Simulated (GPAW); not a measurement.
# A 7-layer slab of Sr(111): simulated STM images

What would a tunnelling microscope show on a 7-layer slab of Sr(111)?

Calculated with GPAW 26.7.0; GPAW, PAW setups; slab in vacuum, relaxation, in the first sound run; inputs show where later runs differ.

Report form: the programs' logs are mostly left out.

### Step 1. The starting structure

The cell holds 7 atoms: 7 Sr. Cell: a = 4.299 Å, b = 4.299 Å, c = 35.062 Å, α = 90.0°, β = 90.0°, γ = 60.0°. Vacuum lies along c.

As a file:

```cif
data_structure
_symmetry_space_group_name_H-M 'P 1'
_symmetry_Int_Tables_number 1
_cell_length_a 4.2992
_cell_length_b 4.2992
_cell_length_c 35.0617
_cell_angle_alpha 90.000
_cell_angle_beta 90.000
_cell_angle_gamma 60.000
_cell_volume 561.23
loop_
_atom_site_label
_atom_site_type_symbol
_atom_site_fract_x
_atom_site_fract_y
_atom_site_fract_z
_atom_site_occupancy
Sr1 Sr 0.00000 0.00000 0.19965 1
Sr2 Sr 0.33333 0.33333 0.29977 1
Sr3 Sr 0.66667 0.66667 0.39988 1
Sr4 Sr 0.00000 0.00000 0.50000 1
Sr5 Sr 0.33333 0.33333 0.60012 1
Sr6 Sr 0.66667 0.66667 0.70023 1
Sr7 Sr 0.00000 0.00000 0.80035 1
```

### Step 2. Relaxing the atoms

The atoms are relaxed first, since the surface dipole, and with it the work function, follows the positions of the outer layers. The lowest 3 atoms are held at bulk positions and keep their forces.

run.py reads:

```python
import json
import numpy as np
from ase import Atoms
from ase.constraints import FixAtoms
from ase.optimize import BFGS
from gpaw import GPAW, PW

slab = Atoms(
    ['Sr', 'Sr', 'Sr', 'Sr', 'Sr', 'Sr', 'Sr'],
    positions=[
        [0.00000, 0.00000, 7.00000],
        [2.14960, 1.24107, 10.51029],
        [4.29921, 2.48215, 14.02058],
        [0.00000, 0.00000, 17.53087],
        [2.14960, 1.24107, 21.04116],
        [4.29921, 2.48215, 24.55145],
        [0.00000, 0.00000, 28.06174]],
    cell=[[4.29921, 0.0, 0.0], [2.1496, 3.72322, 0.0], [0.0, 0.0, 35.06174]],
    pbc=[True, True, False])

slab.calc = GPAW(mode=PW(400), xc='PBE', kpts={'size': (9, 9, 1), 'gamma': True},
                 occupations={'name': 'fermi-dirac', 'width': 0.1}, nbands='160%',
                 convergence={'density': 1e-05}, maxiter=200,
                 poissonsolver={'dipolelayer': 'xy'},
                 symmetry={'tolerance': 1e-3, 'extra_ids': [1, 1, 1, 0, 0, 0, 0]}, txt='slab.txt')
result = {}
slab.set_constraint(FixAtoms([0, 1, 2]))
path = []
opt = BFGS(slab, maxstep=0.2)
opt.attach(lambda: path.append((slab.get_potential_energy(), slab.positions.tolist(), slab.get_forces().tolist())))
result['relaxed'] = bool(opt.run(fmax=0.03, steps=40))
result['path'] = path
energy = slab.get_potential_energy()
fermi = slab.calc.get_fermi_level()
v = slab.calc.get_electrostatic_potential().mean((0, 1)) - fermi
n = slab.calc.get_pseudo_density().mean((0, 1))
L = slab.cell[2, 2]
z = np.arange(len(v)) * L / len(v)
low, high = slab.positions[:, 2].min(), slab.positions[:, 2].max()
below, above = np.interp([low - 4.8, high + 4.8], z, v)
slopes = [np.interp(x, z, np.gradient(v, z)) for x in (low - 4.8, high + 4.8)]
eps = np.array([[slab.calc.get_eigenvalues(k, s) for k in range(len(slab.calc.get_ibz_k_points()))]
                for s in range(slab.calc.get_number_of_spins())]) - fermi
top, bottom = eps[eps < 0].max(), eps[eps > 0].min()
dipole = slab.get_dipole_moment()[2]
print(f'energy {energy:.4f} eV, Fermi level {fermi:.4f} eV, dipole {dipole:.5f} e A')
print(f'potential 4.8 A off the faces, from the Fermi level: lower {below:.4f} eV, upper {above:.4f} eV')
print(f'slope of the potential there: lower {slopes[0]:.5f}, upper {slopes[1]:.5f} eV/A')
print(f'nearest levels on the mesh: {top:.4f} and {bottom:.4f} eV')
print('magnetic moment', round(slab.get_magnetic_moment(), 3))
result.update(energy=energy, fermi=fermi, dipole=dipole, below=below, above=above, slopes=slopes, edges=[top, bottom],
              z=z.tolist(), v=v.tolist(), n=n.tolist(), positions=slab.positions.tolist(),
              forces=slab.get_forces(apply_constraint=False).tolist(), moments=slab.get_magnetic_moments().tolist())
json.dump(result, open('result.json', 'w'))
```

On the command line:

```
$ OMP_NUM_THREADS=1 OPENBLAS_NUM_THREADS=1 python run.py
```

Run time: 18 min. Hardware: 1 thread of AMD EPYC (Zen 3), shared host; peak memory 0.38 GiB.

Step by step:

| step | energy less that of the first step (eV) | largest force (eV/Å) |
| --- | --- | --- |
| 1 | 0.0000 | 0.0701 |
| 2 | -0.0001 | 0.0687 |
| 3 | -0.0028 | 0.0199 |

The atoms that moved most (Å):

| atom | dx | dy | dz | length |
| --- | --- | --- | --- | --- |
| Sr7 | 0.000 | 0.000 | -0.042 | 0.042 |
| Sr6 | 0.000 | 0.000 | 0.031 | 0.031 |

Final coordinates:

```
Sr
1.0
     4.29921    0.00000    0.00000
     2.14960    3.72322    0.00000
     0.00000    0.00000   35.06174
Sr
7
Direct
  0.00000 0.00000 0.19965
  0.33333 0.33333 0.29977
  0.66667 0.66667 0.39988
  0.00000 0.00000 0.50000
  0.33333 0.33333 0.60016
  0.66667 0.66667 0.70112
  0.00000 0.00000 0.79915
```

Numbers from this step:

```
dipole along the normal                    : 0.001435 e·Å
levels nearest the Fermi level on the mesh : -0.02433, 0.03460 eV from the Fermi level
upper work function                        : 2.692 eV
lower work function                        : 2.708 eV
```

Electrostatic potential energy of an electron (without an applied field's), less the Fermi level, planar mean against z:

z (Å), electrostatic potential energy of an electron (without an applied field's), less the Fermi level, planar mean (eV) and a bar from the least value:
```
        0        2.7 ##############################
        1        2.7 ##############################
        2        2.7 ##############################
        3        2.7 ##############################
        4        2.6 ##############################
        5        1.9 ############################
        6       -1.2 ######################
        7      -12.8 
        8       -0.7 #######################
        9        1.4 ############################
       10       -6.3 #############
       11       -6.6 ############
       12        1.4 ###########################
       13       -0.5 ########################
       14      -12.7 
       15       -0.8 #######################
       16        1.5 ############################
       17       -6.0 #############
       18       -7.0 ###########
       19        1.4 ###########################
       20       -0.4 ########################
       21      -12.7 
       22       -1.0 #######################
       23        1.6 ############################
       24       -5.2 ###############
       25       -7.8 ##########
       26        1.2 ###########################
       27       -0.6 ########################
       28      -12.8 
       29       -1.4 ######################
       30        1.9 ############################
       31        2.6 ##############################
       32        2.7 ##############################
       33        2.7 ##############################
       34        2.7 ##############################
```

Pseudo valence density, planar mean against z:

| z (Å) | pseudo valence density, planar mean (e/Å³) |
| --- | --- |
| 1 | 1.0e-5 |
| 2 | 6.6e-5 |
| 3 | 4.2e-4 |
| 4 | 0.00248 |
| 5 | 0.0114 |
| 6 | 0.0756 |
| 7 | 0.470 |
| 8 | 0.0810 |
| 9 | 0.0431 |
| 10 | 0.258 |
| 11 | 0.268 |
| 12 | 0.0435 |
| 13 | 0.0779 |
| 14 | 0.467 |
| 15 | 0.0877 |
| 16 | 0.0426 |
| 17 | 0.249 |
| 18 | 0.279 |
| 19 | 0.0440 |
| 20 | 0.0767 |
| 21 | 0.477 |
| 22 | 0.0925 |
| 23 | 0.0413 |
| 24 | 0.221 |
| 25 | 0.309 |
| 26 | 0.0463 |
| 27 | 0.0807 |
| 28 | 0.469 |
| 29 | 0.0770 |
| 30 | 0.0117 |
| 31 | 0.00254 |
| 32 | 4.3e-4 |
| 33 | 6.9e-5 |
| 34 | 1.0e-5 |

The relaxation lowered the energy of the cell by 0.00282 eV (energies extrapolated to zero smearing; the optimiser's log prints free energies). The largest force left on a free atom is 0.020 eV/Å.

### Step 3. The slab's potential

The work function is the vacuum plateau of the electrostatic potential less the Fermi level; a dipole layer lets the two faces have plateaus of their own.

This step: GPAW, PAW setups; slab in vacuum (GPAW 26.7.0).

Changes to run.py since step 2:

```diff
@@ -3,4 +3,3 @@
 from ase import Atoms
-from ase.constraints import FixAtoms
-from ase.optimize import BFGS
+from ase.dft.stm import STM
 from gpaw import GPAW, PW
@@ -13,6 +12,6 @@
         [4.29921, 2.48215, 14.02058],
-        [0.00000, 0.00000, 17.53087],
-        [2.14960, 1.24107, 21.04116],
-        [4.29921, 2.48215, 24.55145],
-        [0.00000, 0.00000, 28.06174]],
+        [-0.00000, 0.00000, 17.53093],
+        [2.14960, 1.24107, 21.04264],
+        [4.29921, 2.48215, 24.58245],
+        [-0.00000, -0.00000, 28.01959]],
     cell=[[4.29921, 0.0, 0.0], [2.1496, 3.72322, 0.0], [0.0, 0.0, 35.06174]],
@@ -24,10 +23,4 @@
                  poissonsolver={'dipolelayer': 'xy'},
-                 symmetry={'tolerance': 1e-3, 'extra_ids': [1, 1, 1, 0, 0, 0, 0]}, txt='slab.txt')
+                 symmetry={'tolerance': 1e-3}, txt='slab.txt')
 result = {}
-slab.set_constraint(FixAtoms([0, 1, 2]))
-path = []
-opt = BFGS(slab, maxstep=0.2)
-opt.attach(lambda: path.append((slab.get_potential_energy(), slab.positions.tolist(), slab.get_forces().tolist())))
-result['relaxed'] = bool(opt.run(fmax=0.03, steps=40))
-result['path'] = path
 energy = slab.get_potential_energy()
@@ -53,2 +46,16 @@
               forces=slab.get_forces(apply_constraint=False).tolist(), moments=slab.get_magnetic_moments().tolist())
+
+# Images need the states of the whole zone, up to time reversal
+slab.calc = slab.calc.fixed_density(symmetry={'point_group': False}, txt='states.txt',
+                                    convergence={'bands': 'CBM+2.3'})
+stm = STM(slab)
+result['stm'] = []
+for bias in [-1.5, 2.0]:
+    height = high + 3.0
+    current = stm.get_averaged_current(bias, height)
+    x, y, h = stm.scan(bias, current)
+    i, f = divmod(height / L * stm.ldos.shape[2], 1)
+    I = abs((1 - f) * stm.ldos[:, :, int(i)] + f * stm.ldos[:, :, int(i) + 1])
+    print(f'bias {bias} V: mean current at 3.0 A {current:.4e}, corrugation {np.ptp(h):.4f} A')
+    result['stm'].append(dict(bias=bias, current=current, h=(h - high).tolist(), I=I.tolist()))
 json.dump(result, open('result.json', 'w'))
```

Run time: 40 min. Hardware: 1 thread; peak memory 0.91 GiB.

This step gave:

```yaml
dipole_along_the_normal: 0.001447 e·Å
levels_nearest_the_fermi_level_on_the_mesh: -0.02433, 0.03459 eV from the Fermi level
corrugation_minus_1p5: 0.02028 Å
corrugation_2: 0.1019 Å
```

Table of electrostatic potential energy of an electron (without an applied field's), less the Fermi level, planar mean by z:

| z (Å) | electrostatic potential energy of an electron (without an applied field's), less the Fermi level, planar mean (eV) |
| --- | --- |
| 0 | 2.70 |
| 1 | 2.71 |
| 2 | 2.71 |
| 3 | 2.69 |
| 4 | 2.58 |
| 5 | 1.91 |
| 6 | -1.24 |
| 7 | -12.8 |
| 8 | -0.736 |
| 9 | 1.45 |
| 10 | -6.28 |
| 11 | -6.65 |
| 12 | 1.40 |
| 13 | -0.507 |
| 14 | -12.7 |
| 15 | -0.797 |
| 16 | 1.49 |
| 17 | -5.95 |
| 18 | -7.00 |
| 19 | 1.37 |
| 20 | -0.363 |
| 21 | -12.7 |
| 22 | -0.967 |
| 23 | 1.57 |
| 24 | -5.23 |
| 25 | -7.83 |
| 26 | 1.20 |
| 27 | -0.574 |
| 28 | -12.8 |
| 29 | -1.36 |
| 30 | 1.88 |
| 31 | 2.55 |
| 32 | 2.67 |
| 33 | 2.69 |
| 34 | 2.70 |

The pseudo valence density, planar mean oscillates, so the rows of the table below give means over windows of 3.46 Å about each position, cut where the curve ends. Its maxima inside the range that stand out by 2 % of the span (Å: e/Å³): 6.9: 0.477, 10.6: 0.469, 14.1: 0.478, 17.5: 0.481, 21.0: 0.478, 24.7: 0.470, 27.9: 0.470. Its minima: 8.7: 0.0412, 12.3: 0.0412, 15.8: 0.0412, 19.3: 0.0412, 22.7: 0.0404, 26.4: 0.0433.

Pseudo valence density, planar mean against z; means over each step:

| z (Å) | pseudo valence density, planar mean (e/Å³) |
| --- | --- |
| 1.73 | 1.5e-4 |
| 5.19 | 0.0789 |
| 8.65 | 0.175 |
| 12.11 | 0.174 |
| 15.57 | 0.175 |
| 19.03 | 0.175 |
| 22.49 | 0.172 |
| 25.95 | 0.183 |
| 29.41 | 0.131 |
| 32.87 | 3.3e-4 |

Tip height over the top atom over a1 and a2. Sample bias -1.5 V, constant current at the mean current 3.0 Å over the top atom.

Ten even steps from '0' (2.988 Å) to '9' (3.008 Å):
```
99999886655556688999
99999987666666678999
99999988766666678899
88888888766666667888
88888887766666666778
66666666666666666666
55555555666666666666
44444444456666666665
44332233445666666665
54321112345566666665
44321001234456666665
44321000123446677766
54321000012345678876
65431000001345688888
86542100001245688998
88654211111245688999
98865432222345688999
99886543333345688999
99988654444445688999
99998865445445688999
```
Columns: a1 from 0 to 0.95; rows upwards: a2 from 0 to 0.95.

Local density of states summed over the bias window over a1 and a2. Sample bias -1.5 V, constant height 3.0 Å over the top atom.

Ten even steps from '_' (7.45 × 1e-4 arbitrary) to '@' (7.69 × 1e-4 arbitrary):
```
@@@@@@@@@@%%##**++++++++++++**##%%@@@@@@
@@@@@@@@@@@@%%##****++++++****##%%@@@@@@
@@@@@@@@@@@@%%####************####%%@@@@
%%%%%%%%%%%%%%####**************####%%%%
####%%%%##########****************######
##**********##**************************
++++++++++++++++++********************++
======------======++++**************++++
==----::::::::----==++++************++++
==--::::......::::--==++++**********++++
==--::....____....::--==++************++
==--::....______....::--==++**######**++
++==--::..________..::--==++**########**
##++==::..__________..::==++####%%%%%%##
##**++--::..________..::--++**##%%@@@@%%
%%##**++--::..........::--++**##%%@@@@@@
@@%%%%**++--::::....::::--++**%%%%@@@@@@
@@@@%%%%**++==--::::::--==++**%%%%@@@@@@
@@@@@@%%##**++==--------==++**##%%@@@@@@
@@@@@@@@%%####++==========++####%%@@@@@@
```
Columns: a1 from 0 to 0.95; rows upwards: a2 from 0 to 0.95.

Tip height over the top atom over a1 and a2. Sample bias 2 V, constant current at the mean current 3.0 Å over the top atom.

Ten even steps from '0' (2.95 Å) to '9' (3.05 Å):
```
44445556666666655544
44445566777777766554
44445567788888877655
44444567788999887765
54444556789999998765
54333456788999998876
54333345678999999876
54322234567899999876
54321123456789999876
54321112345678898876
54211001124567888876
54310000013456777776
54321000012345667766
54321000001234556665
54321100001123455555
44332111011123344555
44433222112223344444
44443333323333344444
44444444444444444444
44444555555555554444
```
Columns: a1 from 0 to 0.95; rows upwards: a2 from 0 to 0.95.

Local density of states summed over the bias window over a1 and a2. Sample bias 2 V, constant height 3.0 Å over the top atom.

Ten even steps from '_' (5.61 × 1e-3 arbitrary) to '@' (6.29 × 1e-3 arbitrary):
```
==========++++++************++++++======
==========++++****##########****++++====
==========++****####%%%%%%%%####****++==
====--====++++**##%%%%@@@@@@%%%%##**++++
====----====++**##%%@@@@@@@@@@@@%%##**++
====------====++**##%%@@@@@@@@@@%%##**++
++==--::::--==++**##%%@@@@@@@@@@@@%%##**
++==--::::::--==++**##%%@@@@@@@@@@%%##**
++--::::....::::--++**##%%@@@@@@@@%%##**
++--::..........::--++**##%%%%@@%%%%##**
++--::..________..::--++**####%%%%####**
++--::..__________..::--++****######****
++==::..____________..::==++++********++
====--::..__________..::--====++++**++++
====--::....________....::--====++++++++
====--::::....______....::::--==========
====----::::::........::::::----========
====----------::::::::::----------======
================--------================
==============++++++++++++++============
```
Columns: a1 from 0 to 0.95; rows upwards: a2 from 0 to 0.95.

Force by atom:

| atom | x (eV/Å) | y (eV/Å) | z (eV/Å) | size |
| --- | --- | --- | --- | --- |
| Sr1 | 0.0000 | 0.0000 | 0.0700 | 0.0700 |
| Sr2 | 0.0000 | 0.0000 | -0.0519 | 0.0519 |
| Sr3 | 0.0000 | 0.0000 | -0.0014 | 0.0014 |
| Sr4 | 0.0000 | 0.0000 | 0.0023 | 0.0023 |
| Sr5 | 0.0000 | 0.0000 | 0.0196 | 0.0196 |
| Sr6 | 0.0000 | 0.0000 | -0.0181 | 0.0181 |
| Sr7 | 0.0000 | 0.0000 | -0.0200 | 0.0200 |

The potential is flat to 0.009 eV/Å where it is read, so the vacuum is wide enough.

### Step 4. A changed run

One more run, with changed settings.

Changes to run.py since step 3:

```diff
@@ -3,4 +3,4 @@
 from ase import Atoms
-from ase.dft.stm import STM
 from gpaw import GPAW, PW
+from gpaw.external import ConstantElectricField
 
@@ -17,3 +17,3 @@
     cell=[[4.29921, 0.0, 0.0], [2.1496, 3.72322, 0.0], [0.0, 0.0, 35.06174]],
-    pbc=[True, True, False])
+    pbc=[True, True, True])
 
@@ -21,4 +21,4 @@
                  occupations={'name': 'fermi-dirac', 'width': 0.1}, nbands='160%',
-                 convergence={'density': 1e-05}, maxiter=200,
-                 poissonsolver={'dipolelayer': 'xy'},
+                 convergence={'density': 1e-05}, maxiter=100,
+                 external=ConstantElectricField(0.1, [0, 0, 1]),
                  symmetry={'tolerance': 1e-3}, txt='slab.txt')
@@ -46,16 +46,2 @@
               forces=slab.get_forces(apply_constraint=False).tolist(), moments=slab.get_magnetic_moments().tolist())
-
-# Images need the states of the whole zone, up to time reversal
-slab.calc = slab.calc.fixed_density(symmetry={'point_group': False}, txt='states.txt',
-                                    convergence={'bands': 'CBM+2.3'})
-stm = STM(slab)
-result['stm'] = []
-for bias in [-1.5, 2.0]:
-    height = high + 3.0
-    current = stm.get_averaged_current(bias, height)
-    x, y, h = stm.scan(bias, current)
-    i, f = divmod(height / L * stm.ldos.shape[2], 1)
-    I = abs((1 - f) * stm.ldos[:, :, int(i)] + f * stm.ldos[:, :, int(i) + 1])
-    print(f'bias {bias} V: mean current at 3.0 A {current:.4e}, corrugation {np.ptp(h):.4f} A')
-    result['stm'].append(dict(bias=bias, current=current, h=(h - high).tolist(), I=I.tolist()))
 json.dump(result, open('result.json', 'w'))
```

Run time: 22 min. Hardware: 1 thread; peak memory 0.73 GiB.

The run finished. A setting was moved off its sound value on purpose, so it serves as a test and not as the result.

The fault put into the input: a field without a dipole layer in a repeating cell (field = 0.1, dipole = false and pbc_z = true).

Side by side:

| quantity | this run | sound run | difference |
| --- | --- | --- | --- |
| dipole along the normal (e·Å) | 0.99677 | 0.0014471 | 0.995 |

The two runs differ clearly in the dipole along the normal: 0.997 e·Å against 0.00145 e·Å.

### Step 5. What came out

* work function, upper and lower face: 2.692 and 2.708 eV
* dipole along the normal: 0.00145 e Å
* corrugation at -1.5 V: 0.0203 Å
* corrugation at 2 V: 0.102 Å

In words: The corrugation at constant current is largest at 2 V, where the tip height varies by 0.10 Å over the cell. Negative sample bias images filled states, positive bias empty ones. The measured value for polycrystalline Sr, which weights the faces of low work function, is 2.59 eV (as compiled in "Anisotropic work function of elemental crystals", 2019, arxiv:1902.07811); the relaxed upper face lies 0.10 eV over it with PBE. Measured work functions scatter by a tenth of an eV or more between methods. The images are of Tersoff-Hamann type: an s-wave tip, no tip-sample forces, heights closer than in a microscope. The small printed dipole stands for a step of -16 meV from the lower to the upper face, and the probes find -16 meV; values this small are near the numerical noise of both. The in-plane lattice was kept as typed, which isn't the functional's own and leaves some strain; spin-orbit coupling and temperature are left out.

[Logs are printed without paths, hosts, clocks, repeated set-up lines and the standing remarks that a program may print on its own settings, such as how far it seeks lower states.]

[Hosts, paths, dates, database ids (printed as entryN), source tags and the programs' standing remarks are cut or masked in the printed files.]
